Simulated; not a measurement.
# The false plateau in GW convergence: Ga2S3 (Imm2)

Aim: vary empty bands and screening cutoff apart and together in G0W0 on Ga2S3 (Imm2).

Main program and level: unnamed code; G0W0 on LDA, plane waves, PAW; PAW set soft_1.

This is a report of a sequence of runs, with most program output left out.

## Step 1: Starting point

The structure is orthorhombic, space group Imm2 (No. 44). Conventional cell: a = 3.673 Å, b = 11.141 Å, c = 5.346 Å, α = 90.00°, β = 90.00°, γ = 90.00°. Nearest to Ga lie 4 S at 2.20 to 2.32 Å. S has 3 Ga at 2.32 Å nearest. Nearest to S lie 2 Ga at 2.20 Å. Farther neighbours and most contacts between anions are not listed.

The cell and positions are those that the Materials Project relaxed with its own functionals (PBE, PBE+U or r2SCAN), kept fixed.

## Step 2: 87 empty bands, screening to 50 eV

G0W0 replaces the xc potential by the self-energy, built once from these orbitals. Only a window of levels is corrected, while the sums run over the empty bands that the input names. This step takes PAW set soft_1 files.

Input file input.yaml:

```yaml
crystal:
  lattice:
    - [-1.83633776, 5.57061928, 2.67305246]
    - [1.83633776, -5.57061928, 2.67305246]
    - [1.83633776, 5.57061928, -2.67305246]
  atoms:
    - { symbol: Ga, position: [0.16642079, 0.00736566, 0.15905513] }
    - { symbol: Ga, position: [0.84831053, 0.00736566, 0.84094487] }
    - { symbol: S, position: [0.90747666, 0.24172383, 0.66575283] }
    - { symbol: S, position: [0.575971, 0.24172383, 0.33424717] }
    - { symbol: S, position: [0.25182003, 0.25182003, 0.0] }
kpoints:
  mp_grid: { grid: [4, 4, 4] }
hamiltonian:
  xc: lda
  pseudopotentials: { kind: paw, paw: { folder: soft_1 }, xc_functional: pbe }
scf:
  occupations: { method: fixed }
gw:
  n_empty_bands: 87
  ecut_chi: 50
  qp_bands: [v2, c2]
  qp_kpoints: band_edges
  screening: { model: contour_deformation }
```

Launch:

```sh
> dft run input.yaml --threads 2 --pin off --max-ram 92160MiB --backend cuda --events-out ev --progress --plain --runs-dir out --devices 1 --max-vram 13GiB
```

Wall time 11 s (1 × NVIDIA H100 80GB HBM3 (shared by 6 runs) with 2 threads of AMD EPYC 7R13 (Zen 3), shared host); peak memory 1.1 GiB; 11 s of CPU time.

This step gave:

| Item | Value |
| --- | --- |
| bands summed | 109 |
| RPA ε∞ on this mesh (eigenvalues) | 6.002, 6.244, 7.407 |
| plane waves in the screening matrix | 87 |
| q-points in the mesh | 64 |
| G0W0 gap on the mesh | 2.596 eV |
| k of the valence top | -0.5, -0.5, -0.5 |
| k of the conduction bottom | 0, 0, 0 |
| starting gap on the mesh | 1.249 eV |
| Z at the valence top | 0.7493 |
| Z at the conduction bottom | 0.7885 |
| least direct G0W0 gap on the computed points | 2.729 eV |

The gap on the mesh goes from 1.25 eV to 2.60 eV, a correction of +1.35 eV. Between the two edge states, bare exchange in place of the xc potential would open the gap by 7.55 eV, and correlation takes back 6.20 eV.

## Step 3: 456 empty bands, screening to 50 eV

Edit input.yaml of step 2 so:

```diff
@@ -19,3 +19,3 @@
 gw:
-  n_empty_bands: 87
+  n_empty_bands: 456
   ecut_chi: 50
```

Wall time 55 s (1 × NVIDIA H100 80GB HBM3 (shared by 6 runs) with 2 threads); peak memory 1.6 GiB.

This step gave:

```yaml
bands_summed: 478
rpa_eps_infinity_on_this_mesh_eigenvalues: 6.026, 6.279, 7.436
plane_waves_in_the_screening_matrix: 87
g0w0_gap_on_the_mesh: 2.528 eV
k_of_the_valence_top: -0.5, -0.5, -0.5
k_of_the_conduction_bottom: 0, 0, 0
starting_gap_on_the_mesh: 1.249 eV
least_direct_g0w0_gap_on_the_computed_points: 2.661 eV
```

Against the run with 4×4×4 mesh, 87 empty bands, screening to 50 eV, PAW set soft_1 files, the gap moves by −0.07 eV.

## Step 4: 248 empty bands, screening to 100 eV

Another rung: the empty bands reach about as high as the screening cutoff, so the two stay in balance.

Edit input.yaml of step 3 so:

```diff
@@ -19,4 +19,4 @@
 gw:
-  n_empty_bands: 456
-  ecut_chi: 50
+  n_empty_bands: 248
+  ecut_chi: 100
   qp_bands: [v2, c2]
```

It took 22 s on 1 × NVIDIA H100 80GB HBM3 (shared by 6 runs) with 2 threads; peak memory 1.4 GiB; 34 s of CPU time.

The G0W0 gap on the mesh is 2.632 eV.

## Step 5: 1290 empty bands, screening to 100 eV

Edit input.yaml of step 4 so:

```diff
@@ -19,3 +19,3 @@
 gw:
-  n_empty_bands: 248
+  n_empty_bands: 1290
   ecut_chi: 100
```

The job ended after 2.7 min (1 × NVIDIA H100 80GB HBM3 (shared by 6 runs) with 2 threads; peak memory 3.4 GiB; 4.8 min of CPU time).

The G0W0 gap on the mesh is 2.580 eV.

## Step 6: 87 empty bands, screening to 150 eV

Edit input.yaml of step 5 so:

```diff
@@ -19,4 +19,4 @@
 gw:
-  n_empty_bands: 1290
-  ecut_chi: 100
+  n_empty_bands: 87
+  ecut_chi: 150
   qp_bands: [v2, c2]
```

Wall time 19 s (1 × NVIDIA H100 80GB HBM3 (shared by 6 runs) with 2 threads); peak memory 1.6 GiB; 27 s of CPU time.

The G0W0 gap on the mesh is 2.662 eV.

## Step 7: 456 empty bands, screening to 150 eV

Edit input.yaml of step 6 so:

```diff
@@ -19,3 +19,3 @@
 gw:
-  n_empty_bands: 87
+  n_empty_bands: 456
   ecut_chi: 150
```

It took 39 s on 1 × NVIDIA H100 80GB HBM3 (shared by 6 runs) with 2 threads; peak memory 2 GiB; 56 s of CPU time.

The G0W0 gap on the mesh is 2.641 eV.

## Step 8: 810 empty bands, screening to 220 eV

Edit input.yaml of step 7 so:

```diff
@@ -19,4 +19,4 @@
 gw:
-  n_empty_bands: 456
-  ecut_chi: 150
+  n_empty_bands: 810
+  ecut_chi: 220
   qp_bands: [v2, c2]
```

Wall time 83 s (1 × NVIDIA H100 80GB HBM3 (shared by 6 runs) with 2 threads); peak memory 3.4 GiB; 2.3 min of CPU time.

The G0W0 gap on the mesh is 2.634 eV.

## Step 9: 248 empty bands, screening to 300 eV

Edit input.yaml of step 8 so:

```diff
@@ -19,4 +19,4 @@
 gw:
-  n_empty_bands: 810
-  ecut_chi: 220
+  n_empty_bands: 248
+  ecut_chi: 300
   qp_bands: [v2, c2]
```

Elapsed: 34 s, on 1 × NVIDIA H100 80GB HBM3 (shared by 6 runs) with 2 threads; peak memory 5.3 GiB.

The G0W0 gap on the mesh is 2.652 eV.

## Step 10: 1290 empty bands, screening to 300 eV

Edit input.yaml of step 9 so:

```diff
@@ -19,3 +19,3 @@
 gw:
-  n_empty_bands: 248
+  n_empty_bands: 1290
   ecut_chi: 300
```

The job ended after 5.1 min (1 × NVIDIA H100 80GB HBM3 (shared by 6 runs) with 2 threads; peak memory 6.2 GiB; 9.3 min of CPU time).

The G0W0 gap on the mesh is 2.612 eV.

## Step 11: The grid

Start LDA, 4×4×4 mesh. Times are wall times on 1 × NVIDIA H100 80GB HBM3 (shared by 6 runs) with 2 threads of AMD EPYC 7R13 (Zen 3), shared host, good to a factor of about two.

| cutoff (eV) | plane waves at q = 0 | bands summed | gap (eV) | Σc valence (eV) | Σc conduction (eV) | time |
| --- | --- | --- | --- | --- | --- | --- |
| 50 | 87 | 109 | 2.596 | 2.75 | -3.45 | 11 s |
| 50 | 87 | 478 | 2.528 | 2.59 | -3.68 | 55 s |
| 100 | 239 | 270 | 2.632 | 2.39 | -3.77 | 22 s |
| 100 | 239 | 1312 | 2.580 | 2.29 | -3.92 | 2.7 min |
| 150 | 469 | 109 | 2.662 | 2.65 | -3.48 | 19 s |
| 150 | 469 | 478 | 2.641 | 2.22 | -3.94 | 39 s |
| 220 | 815 | 832 | 2.634 | 2.11 | -4.05 | 83 s |
| 300 | 1265 | 270 | 2.652 | 2.31 | -3.83 | 34 s |
| 300 | 1265 | 1312 | 2.612 | 2.06 | -4.12 | 5.1 min |

## Step 12: What came out

- 109 bands, 50 eV: 2.596 eV
- 478 bands, 50 eV: 2.528 eV
- 270 bands, 100 eV: 2.632 eV
- 1312 bands, 100 eV: 2.580 eV
- 109 bands, 150 eV: 2.662 eV
- 478 bands, 150 eV: 2.641 eV
- 832 bands, 220 eV: 2.634 eV
- 270 bands, 300 eV: 2.652 eV
- 1312 bands, 300 eV: 2.612 eV
- estimated limit along the diagonal: 2.57 eV
- mesh and start: 4×4×4, LDA

In words: At 50 eV, going from 109 to 478 bands moves the gap by −0.07 eV. At 100 eV, going from 270 to 1312 bands moves the gap by −0.05 eV. At 150 eV, going from 109 to 478 bands moves the gap by −0.02 eV. At 300 eV, going from 270 to 1312 bands moves the gap by −0.04 eV. At 109 bands, raising the cutoff from 50 to 150 eV moves it by +0.07 eV. At 478 bands, raising the cutoff from 50 to 150 eV moves it by +0.11 eV. At 270 bands, raising the cutoff from 100 to 300 eV moves it by +0.02 eV. At 1312 bands, raising the cutoff from 100 to 300 eV moves it by +0.03 eV. Along the diagonal, where both rise together, the two highest rungs point to 2.57 eV. Gaps are over the mesh's points; an edge off the mesh would be missed. A low cutoff hides what high bands add, so a band series at one cutoff can look settled before the gap is. The many-body steps are scalar-relativistic: spin-orbit coupling is not in them.

[Paths, hosts, dates, memory and timing lines, banners, echoed tables and standing remarks are left out of the program output.]

[Logs are printed without paths, hosts, clocks, repeated set-up lines and the standing remarks that a program may print on its own settings, such as how far it seeks lower states.]

[Runs of the session that timed out or met a known fault of the program may be left out.]

[Cells called generated may have been cut or substituted from an entry of the Crystallography Open Database or the Materials Project.]

[Hosts, paths, dates, database ids (printed as entryN), source tags and the programs' standing remarks are cut or masked in the printed files.]
